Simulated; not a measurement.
# Charge state +1 of Lu_Zn in ZnO (P6_3mc)

Aim: the structure, spin and electronic states of Lu_Zn in ZnO (P6_3mc) with charge +1. The model is a cell of 72 host atoms with 1 Zn taken out and 1 Lu put in.

Program: an electronic-structure code. Level of theory: plane-wave PAW DFT, r2SCAN; relaxation and single points of a defect supercell at fixed charge in a uniform background. Results are calculated unless marked as measured.

## (1) Starting point

The cell holds 72 atoms: 35 Zn, 36 O and 1 Lu. Its edges and angles: a = 9.705 Å, b = 9.705 Å, c = 10.424 Å, α = 90.0°, β = 90.0°, γ = 120.0°. It derives from ZnO (space group P6_3mc). Nearest the centre at fractional (0.444, 0.556, 0.500): Lu38 at 0.00 Å, O11 at 1.97 Å, O43 at 1.97 Å, O35 at 1.97 Å, O40 at 1.98 Å, Zn9 at 3.21 Å, Zn41 at 3.21 Å, Zn13 at 3.21 Å. The cell carries charge +1.

The host's dielectric constants go in as inputs: (5.30, 5.30, 5.34) for the electrons alone, (10.07, 10.07, 10.93) with the ions, from a response run on this crystal (DFPT, PBEsol) at that run's own cell.

The cell's shortest repeat is 9.7 Å.

## (2) Geometry, r2SCAN

Each atom starts 0.05 Å or so off its site in a random direction: a symmetric start keeps its symmetry, and would miss off-centre moves and Jahn–Teller distortions. Forces are taken at one point at (¼, ¼, ¼). The cell holds 1 electron fewer than the neutral one, with a uniform background that keeps it neutral on the whole.

The input, qp1.relax/input.yaml:

```yaml
crystal:
  lattice:
    - [9.70468648, 0.0, 0.0]
    - [-4.85234324, 8.40450503, 0.0]
    - [0.0, 0.0, 10.424417]
  atoms:
    - { symbol: Zn, position: [0.22222222, 0.11111111, 0.25020876] }
    - { symbol: Zn, position: [0.11111111, 0.22222222, 0.00020876] }
    - { symbol: O, position: [0.22222222, 0.11111111, 0.43994624] }
    - { symbol: O, position: [0.11111111, 0.22222222, 0.18994624] }
    - { symbol: Zn, position: [0.22222222, 0.11111111, 0.75020876] }
    - { symbol: Zn, position: [0.11111111, 0.22222222, 0.50020876] }
    - { symbol: O, position: [0.22222222, 0.11111111, 0.93994624] }
    - { symbol: O, position: [0.11111111, 0.22222222, 0.68994624] }
    - { symbol: Zn, position: [0.22222222, 0.44444444, 0.25020876] }
    - { symbol: Zn, position: [0.11111111, 0.55555556, 0.00020876] }
    - { symbol: O, position: [0.22222222, 0.44444444, 0.43994624] }
    - { symbol: O, position: [0.11111111, 0.55555556, 0.18994624] }
    - { symbol: Zn, position: [0.22222222, 0.44444444, 0.75020876] }
    - { symbol: Zn, position: [0.11111111, 0.55555556, 0.50020876] }
    - { symbol: O, position: [0.22222222, 0.44444444, 0.93994624] }
    - { symbol: O, position: [0.11111111, 0.55555556, 0.68994624] }
    - { symbol: Zn, position: [0.22222222, 0.77777778, 0.25020876] }
    - { symbol: Zn, position: [0.11111111, 0.88888889, 0.00020876] }
    - { symbol: O, position: [0.22222222, 0.77777778, 0.43994624] }
    - { symbol: O, position: [0.11111111, 0.88888889, 0.18994624] }
    - { symbol: Zn, position: [0.22222222, 0.77777778, 0.75020876] }
    - { symbol: Zn, position: [0.11111111, 0.88888889, 0.50020876] }
    - { symbol: O, position: [0.22222222, 0.77777778, 0.93994624] }
    - { symbol: O, position: [0.11111111, 0.88888889, 0.68994624] }
    - { symbol: Zn, position: [0.55555556, 0.11111111, 0.25020876] }
    - { symbol: Zn, position: [0.44444444, 0.22222222, 0.00020876] }
    - { symbol: O, position: [0.55555556, 0.11111111, 0.43994624] }
    - { symbol: O, position: [0.44444444, 0.22222222, 0.18994624] }
    - { symbol: Zn, position: [0.55555556, 0.11111111, 0.75020876] }
    - { symbol: Zn, position: [0.44444444, 0.22222222, 0.50020876] }
    - { symbol: O, position: [0.55555556, 0.11111111, 0.93994624] }
    - { symbol: O, position: [0.44444444, 0.22222222, 0.68994624] }
    - { symbol: Zn, position: [0.55555556, 0.44444444, 0.25020876] }
    - { symbol: Zn, position: [0.44444444, 0.55555556, 0.00020876] }
    - { symbol: O, position: [0.55555556, 0.44444444, 0.43994624] }
    - { symbol: O, position: [0.44444444, 0.55555556, 0.18994624] }
    - { symbol: Zn, position: [0.55555556, 0.44444444, 0.75020876] }
    - { symbol: Lu, position: [0.44444444, 0.55555556, 0.50020876] }
    - { symbol: O, position: [0.55555556, 0.44444444, 0.93994624] }
    - { symbol: O, position: [0.44444444, 0.55555556, 0.68994624] }
    - { symbol: Zn, position: [0.55555556, 0.77777778, 0.25020876] }
    - { symbol: Zn, position: [0.44444444, 0.88888889, 0.00020876] }
    - { symbol: O, position: [0.55555556, 0.77777778, 0.43994624] }
    - { symbol: O, position: [0.44444444, 0.88888889, 0.18994624] }
    - { symbol: Zn, position: [0.55555556, 0.77777778, 0.75020876] }
    - { symbol: Zn, position: [0.44444444, 0.88888889, 0.50020876] }
    - { symbol: O, position: [0.55555556, 0.77777778, 0.93994624] }
    - { symbol: O, position: [0.44444444, 0.88888889, 0.68994624] }
    - { symbol: Zn, position: [0.88888889, 0.11111111, 0.25020876] }
    - { symbol: Zn, position: [0.77777778, 0.22222222, 0.00020876] }
    - { symbol: O, position: [0.88888889, 0.11111111, 0.43994624] }
    - { symbol: O, position: [0.77777778, 0.22222222, 0.18994624] }
    - { symbol: Zn, position: [0.88888889, 0.11111111, 0.75020876] }
    - { symbol: Zn, position: [0.77777778, 0.22222222, 0.50020876] }
    - { symbol: O, position: [0.88888889, 0.11111111, 0.93994624] }
    - { symbol: O, position: [0.77777778, 0.22222222, 0.68994624] }
    - { symbol: Zn, position: [0.88888889, 0.44444444, 0.25020876] }
    - { symbol: Zn, position: [0.77777778, 0.55555556, 0.00020876] }
    - { symbol: O, position: [0.88888889, 0.44444444, 0.43994624] }
    - { symbol: O, position: [0.77777778, 0.55555556, 0.18994624] }
    - { symbol: Zn, position: [0.88888889, 0.44444444, 0.75020876] }
    - { symbol: Zn, position: [0.77777778, 0.55555556, 0.50020876] }
    - { symbol: O, position: [0.88888889, 0.44444444, 0.93994624] }
    - { symbol: O, position: [0.77777778, 0.55555556, 0.68994624] }
    - { symbol: Zn, position: [0.88888889, 0.77777778, 0.25020876] }
    - { symbol: Zn, position: [0.77777778, 0.88888889, 0.00020876] }
    - { symbol: O, position: [0.88888889, 0.77777778, 0.43994624] }
    - { symbol: O, position: [0.77777778, 0.88888889, 0.18994624] }
    - { symbol: Zn, position: [0.88888889, 0.77777778, 0.75020876] }
    - { symbol: Zn, position: [0.77777778, 0.88888889, 0.50020876] }
    - { symbol: O, position: [0.88888889, 0.77777778, 0.93994624] }
    - { symbol: O, position: [0.77777778, 0.88888889, 0.68994624] }
  host:
    repeats: [3, 3, 2]
    atoms:
      - { symbol: Zn, position: [0.66666667, 0.33333333, 0.50041752] }
      - { symbol: Zn, position: [0.33333333, 0.66666667, 0.00041752] }
      - { symbol: O, position: [0.66666667, 0.33333333, 0.87989248] }
      - { symbol: O, position: [0.33333333, 0.66666667, 0.37989248] }
total_charge: 1
basis:
  ecutwfc: 500
  xc_grid: 2
hamiltonian:
  xc: r2scan
  pseudopotentials: { kind: paw, paw: { folder: soft_1 } }
kpoints:
  mp_grid: { grid: [1, 1, 1], shift: [0.25, 0.25, 0.25] }
scf:
  occupations: { method: fixed }
  max_iter: 100
output:
  forces: true
  charged_corrections:
    epsilon: [5.3, 5.3, 5.34]
    static_epsilon: [10.07, 10.07, 10.93]
    defect_position: [0.444444, 0.555556, 0.500209]
relax:
  f_tol: 0.02
  max_steps: 80
  random_displacement: { amplitude: 0.05, seed: 1384 }
checkpoint:
  write: "../qp1.relax.run"
  compress: false
  write_wavefunctions: true
  write_every: 100000
```

Started as:

```console
dft run input.yaml --threads 4 --pin off --max-ram 15073MiB --backend cpu --events-out ev --progress --plain --runs-dir out
```

Numbers of over 12 decimals in the logs are rounded to 6 here.

The program printed:

```text
[... repeated set-up lines and file paths are left out, and long positions are rounded to six places ...]
Engine: dft, aarch64-unknown-linux-gnu
Pseudopotentials: kind: paw
Pseudopotential: Zn, paw, valence charge 12, recommended cutoff 500 eV (meta_gga), soft_1/Zn.paw
Pseudopotential: O, paw, valence charge 6, recommended cutoff 500 eV (meta_gga), soft_1/O.paw
Pseudopotential: Lu, paw, valence charge 25, recommended cutoff 500 eV (meta_gga), soft_1/Lu.paw
Functional definition: r2SCAN
  parameter k0 = 0.174
  parameter k1 = 0.065
  parameter a1 = 4.9479
  exchange = r2scan_x(k0 = k0, k1 = k1, a1 = a1)
  correlation = r2scan_c
Crystal: 72 atoms, lattice volume = 850.248 Å³
Basis set: ecut = 500 eV, 21561 PW (Γ), exchange–correlation on 144×144×160 points (8 copies of the dense FFT grid, shifted against one another)
Bands: 402, of which v1, the nominal top of the filled ones, is band 330 counted from 1 (329 counted from 0)
Symmetry: 1 space group operations
k-points: 1
Non-local potential: Zn, projectors of the file, l = 0: 2, l = 1: 2, l = 2: 3, l = 3: 1
Non-local potential: O, projectors of the file, l = 0: 2, l = 1: 2, l = 2: 1
Non-local potential: Lu, projectors of the file, l = 0: 3, l = 1: 2, l = 2: 2, l = 3: 3
PAW form: soft (Blöchl's): semilocal exchange-correlation on the pseudo side does not see the compensation charge
PAW frozen core: Zn, regenerated for the run's functional (the file was generated under x = pbe(κ = 0.804, μ = 0.219515), c = pbe(β = 0.066725))
PAW frozen core: O, regenerated for the run's functional (the file was generated under x = pbe(κ = 0.804, μ = 0.219515), c = pbe(β = 0.066725))
PAW frozen core: Lu, regenerated for the run's functional (the file was generated under x = pbe(κ = 0.804, μ = 0.219515), c = pbe(β = 0.066725))
PAW one-centre angular grid: Zn, 590 points (default); XC on 160 Gauss nodes
PAW one-centre angular grid: O, 302 points (default); XC on 160 Gauss nodes
PAW one-centre angular grid: Lu, 974 points (default); XC on 160 Gauss nodes
Initial density: superposition of atomic densities (chi_scale 0.1, normalization cell, long waves kept (reshape's long-wave potential 0.31 eV rms))
Initial wavefunctions: pseudopotential atomic-orbital guess
Functional: x = r2scan, c = r2scan; τ floored in thin density (d = 2e-4 eV/Å³)
SCF iter   1: F=—  HF=-151673.822468 eV  |F-HF|=—  |Δ(HF+E_count)|=         —  Δρ=1.30e-1  dr2=9.26e1  dr2_τ=2.40e0  ethr=3.10e-3  ⟨swp⟩=5.0  Hψ=1403  notcnv=0  defer=63
preconditioner: auto → Resta (q_TF=auto, 2.616 Å⁻¹)  ε∞=6.0  [insulator: Δε(μ)=2.607 eV  Ē_g=14.601 eV  n_scr=242 (ndim 8)  ℏωp=32.5 eV  f_vac=0.000  ε∞_Penn≈6.0]
SCF iter   2: F=—  HF=-151650.236171 eV  |F-HF|=—  |Δ(HF+E_count)|=    2.36e1  Δρ=3.34e-2  dr2=1.15e1  dr2_τ=4.82e-1  ethr=3.10e-3  ⟨swp⟩=4.0  Hψ=1253  notcnv=0  defer=70
SCF iter   3: F=—  HF=-151648.056783 eV  |F-HF|=—  |Δ(HF+E_count)|=    2.18e0  Δρ=2.40e-2  dr2=5.31e0  dr2_τ=9.64e-2  ethr=1.74e-3  ⟨swp⟩=6.0  Hψ=1108  notcnv=0  defer=69
SCF iter   4: F=—  HF=-151647.485130 eV  |F-HF|=—  |Δ(HF+E_count)|=   5.72e-1  Δρ=1.03e-2  dr2=6.14e-1  dr2_τ=5.26e-2  ethr=8.04e-4  ⟨swp⟩=5.0  Hψ=779  notcnv=0  defer=70
SCF iter   5: F=—  HF=-151647.515268 eV  |F-HF|=—  |Δ(HF+E_count)|=   3.01e-2  Δρ=6.71e-3  dr2=2.66e-1  dr2_τ=8.73e-3  ethr=9.31e-5  ⟨swp⟩=6.0  Hψ=1165  notcnv=0  defer=68
SCF iter   6: F=—  HF=-151647.568322 eV  |F-HF|=—  |Δ(HF+E_count)|=   5.31e-2  Δρ=2.51e-3  dr2=5.91e-2  dr2_τ=2.16e-3  ethr=4.03e-5  ⟨swp⟩=4.0  Hψ=738  notcnv=0  defer=70
SCF iter   7: F=—  HF=-151647.574262 eV  |F-HF|=—  |Δ(HF+E_count)|=   5.94e-3  Δρ=8.74e-4  dr2=7.13e-3  dr2_τ=3.43e-4  ethr=8.96e-6  ⟨swp⟩=3.0  Hψ=1104  notcnv=0  defer=70
SCF iter   8: F=—  HF=-151647.574602 eV  |F-HF|=—  |Δ(HF+E_count)|=   3.40e-4  Δρ=4.02e-4  dr2=1.29e-3  dr2_τ=5.85e-5  ethr=1.08e-6  ⟨swp⟩=2.0  Hψ=668  notcnv=0  defer=70
SCF iter   9: F=—  HF=-151647.574647 eV  |F-HF|=—  |Δ(HF+E_count)|=   4.52e-5  Δρ=2.19e-4  dr2=2.90e-4  dr2_τ=2.70e-5  ethr=1.95e-7  ⟨swp⟩=2.0  Hψ=666  notcnv=0  defer=70
SCF iter  10: F=—  HF=-151647.574563 eV  |F-HF|=—  |Δ(HF+E_count)|=   8.41e-5  Δρ=5.85e-5  dr2=2.21e-5  dr2_τ=9.39e-7  ethr=4.39e-8  ⟨swp⟩=2.0  Hψ=662  notcnv=0  defer=70
SCF iter  11: F=—  HF=-151647.574574 eV  |F-HF|=—  |Δ(HF+E_count)|=   1.12e-5  Δρ=5.66e-5  dr2=1.69e-5  dr2_τ=1.17e-6  ethr=1.52e-9  ⟨swp⟩=6.0  Hψ=1727  notcnv=0
SCF iter  12: F=-151647.574567 eV  HF=-151647.574567 eV  |F-HF|=3.98e-7  |Δ(HF+E_count)|=   7.15e-6  Δρ=9.47e-6  dr2=6.22e-7  dr2_τ=9.91e-8  ethr=1.52e-9  ⟨swp⟩=3.0  Hψ=1725  notcnv=0
SCF 1 converged in 12 iterations: F = -151647.574567 eV  dr2 = 6.22e-7
  greatest PAW one-centre occupation: 0.998 electrons in one spin orbital (limit 2), on the Lu atom at site 37 (counted from 0), in its partial waves of l = 0
relax step   1: F+E_penalty+E_count = -151647.57456663 eV  Δ(F+E_penalty+E_count) = +0.000e0 eV  max|allowed force component| = 3.269e0 eV/Å  Δτ_max = 0.0000 Å  (12 SCF iters, dr2 threshold 1.00e-5 eV, accepted)
[... the SCF cycles and remarks between the steps are left out from here to the last step ...]
relax step   2: F+E_penalty+E_count = -151649.03464693 eV  Δ(F+E_penalty+E_count) = -1.460e0 eV  max|allowed force component| = 8.088e-1 eV/Å  Δτ_max = 0.1019 Å  (7 SCF iters, dr2 threshold 1.00e-4 eV, accepted)
relax step   3: F+E_penalty+E_count = -151649.52314753 eV  Δ(F+E_penalty+E_count) = -4.885e-1 eV  max|allowed force component| = 1.314e-1 eV/Å  Δτ_max = 0.0745 Å  (7 SCF iters, dr2 threshold 4.09e-5 eV, accepted)
relax step   4: F+E_penalty+E_count = -151649.53052012 eV  Δ(F+E_penalty+E_count) = -7.373e-3 eV  max|allowed force component| = 1.127e-1 eV/Å  Δτ_max = 0.0648 Å  (9 SCF iters, dr2 threshold 1.08e-6 eV, accepted)
relax step   5: F+E_penalty+E_count = -151649.53971660 eV  Δ(F+E_penalty+E_count) = -9.196e-3 eV  max|allowed force component| = 1.962e-2 eV/Å  Δτ_max = 0.0361 Å  (9 SCF iters, dr2 threshold 7.94e-7 eV, accepted)
iter 1 solved again at ethr=1.67e-11 eV; its pass at ethr=3.10e-3 eV (dr2=1.10e-7 eV) is discarded
SCF iter   1: F=—  HF=-151649.539717 eV  |F-HF|=—  |Δ(HF+E_count)|=         —  Δρ=4.01e-6  dr2=1.10e-7  dr2_τ=4.98e-9  ethr=1.67e-11  ⟨swp⟩=2.0  Hψ=1028  notcnv=0  defer=68
SCF iter   2: F=-151649.539717 eV  HF=-151649.539717 eV  |F-HF|=1.89e-8  |Δ(HF+E_count)|=   1.89e-8  Δρ=2.56e-6  dr2=5.08e-8  dr2_τ=1.75e-9  ethr=1.52e-11  ⟨swp⟩=3.0  Hψ=1723  notcnv=0
SCF 6 converged in 2 iterations: F = -151649.539717 eV  dr2 = 5.08e-8
relax step   6: F+E_penalty+E_count = -151649.53971663 eV  Δ(F+E_penalty+E_count) = -3.111e-8 eV  max|allowed force component| = 1.962e-2 eV/Å  Δτ_max = 0.0000 Å  (2 SCF iters, accepted)
NSCF: frozen V_eff on 1 k-points
the band table was solved once a step of the walk had ended and its energy, with any forces and stress, was formed, with the checks that follow a solve (1596 applications of the Hamiltonian). They found nothing against the state; [...]
iter 1 solved again at ethr=7.69e-12 eV; its pass at ethr=3.10e-3 eV (dr2=5.08e-8 eV) is discarded
SCF iter   1: F=—  HF=-151649.539717 eV  |F-HF|=—  |Δ(HF+E_count)|=         —  Δρ=2.56e-6  dr2=5.08e-8  dr2_τ=1.75e-9  ethr=7.69e-12  ⟨swp⟩=2.0  Hψ=1122  notcnv=0
SCF iter   2: F=-151649.539717 eV  HF=-151649.539717 eV  |F-HF|=1.15e-8  |Δ(HF+E_count)|=   3.61e-9  Δρ=1.75e-6  dr2=2.56e-8  dr2_τ=6.99e-10  ethr=7.69e-12  ⟨swp⟩=4.0  Hψ=1335  notcnv=0
SCF 7 converged in 2 iterations: F = -151649.539717 eV  dr2 = 2.56e-8
NSCF: frozen V_eff on 1 k-points
the band table was solved once a step of the walk had ended and its energy, with any forces and stress, was formed, with the checks that follow a solve (1200 applications of the Hamiltonian). They found nothing against the state; [...]
SCF converged after 2 iterations
Free energy (F): -151649.539717 eV
Harris-Foulkes:  -151649.539717 eV  (|F-HF|=1.15e-8)
Internal energy: -151649.539717 eV  (E = F + TS)
E sigma→0 (E₀):  -151649.539717 eV
Fermi energy:    7.037682 eV
--- Per-component energies (eV) ---
  E_band       = 898.801241
  E_kinetic    = 11613.830584
  E_local      = -85144.339988  (includes V_loc(G=0)·N_el)
  E_nonlocal   = 31648.841082
  E_hartree    = 32446.661928
  E_xc         = -5178.475056
  E_vxc        = -5717.526745  (∫ρ·V_xc dr)
  E_paw        = -80510.878494  (= ΣΔE_a)
  E_vpaw       = -16731.802865  (= ΣTr[D̂ρ^β])
  E_aug_tail   = 0.011635  (compensation charges beyond the density's cutoff)
  E_vtau       = 336.466437  (kinetic-family band-sum trace: ∫τ·v_τ [+ j·A + Jᵃ·Aᵃ] dr)
  E_ewald      = -56518.323042
  E_core_change = -6.868366  (= ΣΔE_core)
  E_smearing   = -0.000000  (= −TS)
  E_closure    = -0.000000  (closes the sum)
  E_deformation_potential = 14.546355  (in the stress; not in F)
  Σ components = -151649.539717   (vs F -151649.539717, Δ=0.00e0)
--- Forces (eV/Å), atoms counted from 1 ---
  atom   1  Zn     0.00226422    -0.00358036    -0.00842428
  atom   2  Zn     0.00593485    -0.00306111    -0.01201134
  [... 6 atoms left out ...]
  atom   9  Zn    -0.00686974    -0.00367461    -0.01717662
  [... 1 atom left out ...]
  atom  11  O      0.00712005     0.00666685    -0.00006478
  [... 1 atom left out ...]
  atom  13  Zn    -0.00463587    -0.00330811     0.01163359
  [... 19 atoms left out ...]
  atom  33  Zn     0.00856751    -0.00455489    -0.01481303
  [... 1 atom left out ...]
  atom  35  O     -0.00849258     0.00749074     0.00403517
  [... 2 atoms left out ...]
  atom  38  Lu     0.01478531    -0.00785266     0.00985276
  [... 1 atom left out ...]
  atom  40  O      0.00045140     0.00195408    -0.01155561
  atom  41  Zn     0.00053359     0.00352286    -0.01933979
  [... 1 atom left out ...]
  atom  43  O     -0.00585784    -0.00729937     0.00078565
  [... 1 atom left out ...]
  atom  45  Zn    -0.00160791     0.00025259     0.00962705
  [... 27 atoms left out ...]
  max |Σ_I F_I| component: 1.22e-2 eV/Å
--- Charged-cell corrections in eV (Makov–Payne, q = +1.000 e, ε = [10.070, 10.070, 10.930]) ---
  F (periodic)     = -151649.539717  (uncorrected; the corrections below are reported, never added to it)
  E_corr1          = +0.209311  (monopole, q²α_M/2ε̄L, of the cell on which ε is isotropic)
  F Makov-Payne    = -151649.330405  (F + E_corr1; no measured alignment; for a localised charge, not one spread in a band: unchecked)
  no potential alignment in this run, which stands beside a crystal: run the host's input off dft write-host-input, and read the two finished runs by dft place-levels (neither reads a slab, a wire or a sheet, whose cell leaves a vacuum)
--- Band table (eV) ---
  k-point 0: bands = ["-48.2931", "-18.7102", "-18.7097", "-18.6671", [... 394 left out ...] "17.5893", "17.8072", "17.8850", "17.9564"]
--- Relaxed structure (6 steps of the walk, 6 accepted, 0 SCFs on fresh bases) ---
  F+E_penalty+E_count = -151649.53971663 eV   max|allowed force component| = 1.962e-2 eV/Å
  atoms:
    - { symbol: Zn, position: [0.222156, 0.110380, 0.250582] }
    - { symbol: Zn, position: [0.109857, 0.220302, 0.000259] }
    [... 6 atoms left out ...]
    - { symbol: Zn, position: [0.215181, 0.440842, 0.244075] }
    [... 1 atom left out ...]
    - { symbol: O, position: [0.208538, 0.438208, 0.436764] }
    [... 1 atom left out ...]
    - { symbol: Zn, position: [0.218377, 0.442377, 0.758130] }
    [... 19 atoms left out ...]
    - { symbol: Zn, position: [0.559624, 0.440624, 0.243827] }
    [... 1 atom left out ...]
    - { symbol: O, position: [0.562562, 0.437750, 0.436667] }
    [... 2 atoms left out ...]
    - { symbol: Lu, position: [0.444579, 0.555672, 0.496627] }
    [... 1 atom left out ...]
    - { symbol: O, position: [0.444753, 0.555682, 0.697967] }
    - { symbol: Zn, position: [0.559438, 0.785119, 0.244123] }
    [... 1 atom left out ...]
    - { symbol: O, position: [0.562100, 0.791727, 0.436794] }
    [... 1 atom left out ...]
    - { symbol: Zn, position: [0.558071, 0.782085, 0.758201] }
    [... 27 atoms left out ...]
```

Run time: 4 min. Hardware: 4 threads of Arm Neoverse V2, shared host; peak memory 2.9 GiB.

Step by step:

```csv
step,energy less that of the first step (eV),largest force component (eV/Å)
1,0.0000,3.2689
2,-1.4601,0.8088
3,-1.9486,0.1314
4,-1.9560,0.1127
5,-1.9652,0.0196
6,-1.9652,0.0196
```

The atoms that moved most (Å, from the sites as typed, ahead of the random displacement, the mean shift of all atoms taken out):

```csv
atom,dx,dy,dz,length
O35,0.101,-0.058,-0.041,0.123
O11,-0.102,-0.054,-0.040,0.122
O43,-0.004,0.115,-0.040,0.122
O36,0.004,-0.002,0.111,0.111
Zn33,0.058,-0.034,-0.073,0.100
Zn9,-0.051,-0.032,-0.071,0.093
Zn41,0.002,0.060,-0.070,0.092
Zn37,0.035,-0.020,0.076,0.086
```

The largest force component ends at 0.0196 eV/Å, within the tolerance of 0.02 eV/Å. The energy fell by 1.97 eV, counted from the randomly displaced start.

Neighbours of Lu38 at the end:

```csv
atom,distance (Å)
O35,2.079
O11,2.080
O43,2.080
O40,2.099
O36,3.079
Zn41,3.263
Zn9,3.263
Zn33,3.269
Zn62,3.294
Zn30,3.294
Zn6,3.297
Zn70,3.297
Zn46,3.299
Zn14,3.299
Zn13,3.323
Zn45,3.325
```

[end of part 1 of 2]

[Logs are printed without paths, hosts, clocks, repeated set-up lines and the standing remarks that a program may print on its own settings, such as how far it seeks lower states.]

[Hosts, paths, dates, database ids (printed as entryN), source tags and the programs' standing remarks are cut or masked in the printed files.]

[A defect's name tells the site on which it was built; relaxed atoms can leave that site.]

[For some hosts the program warned that the k-mesh of the response run may be too coarse for force constants and the static dielectric constant; such warnings are not shown here.]
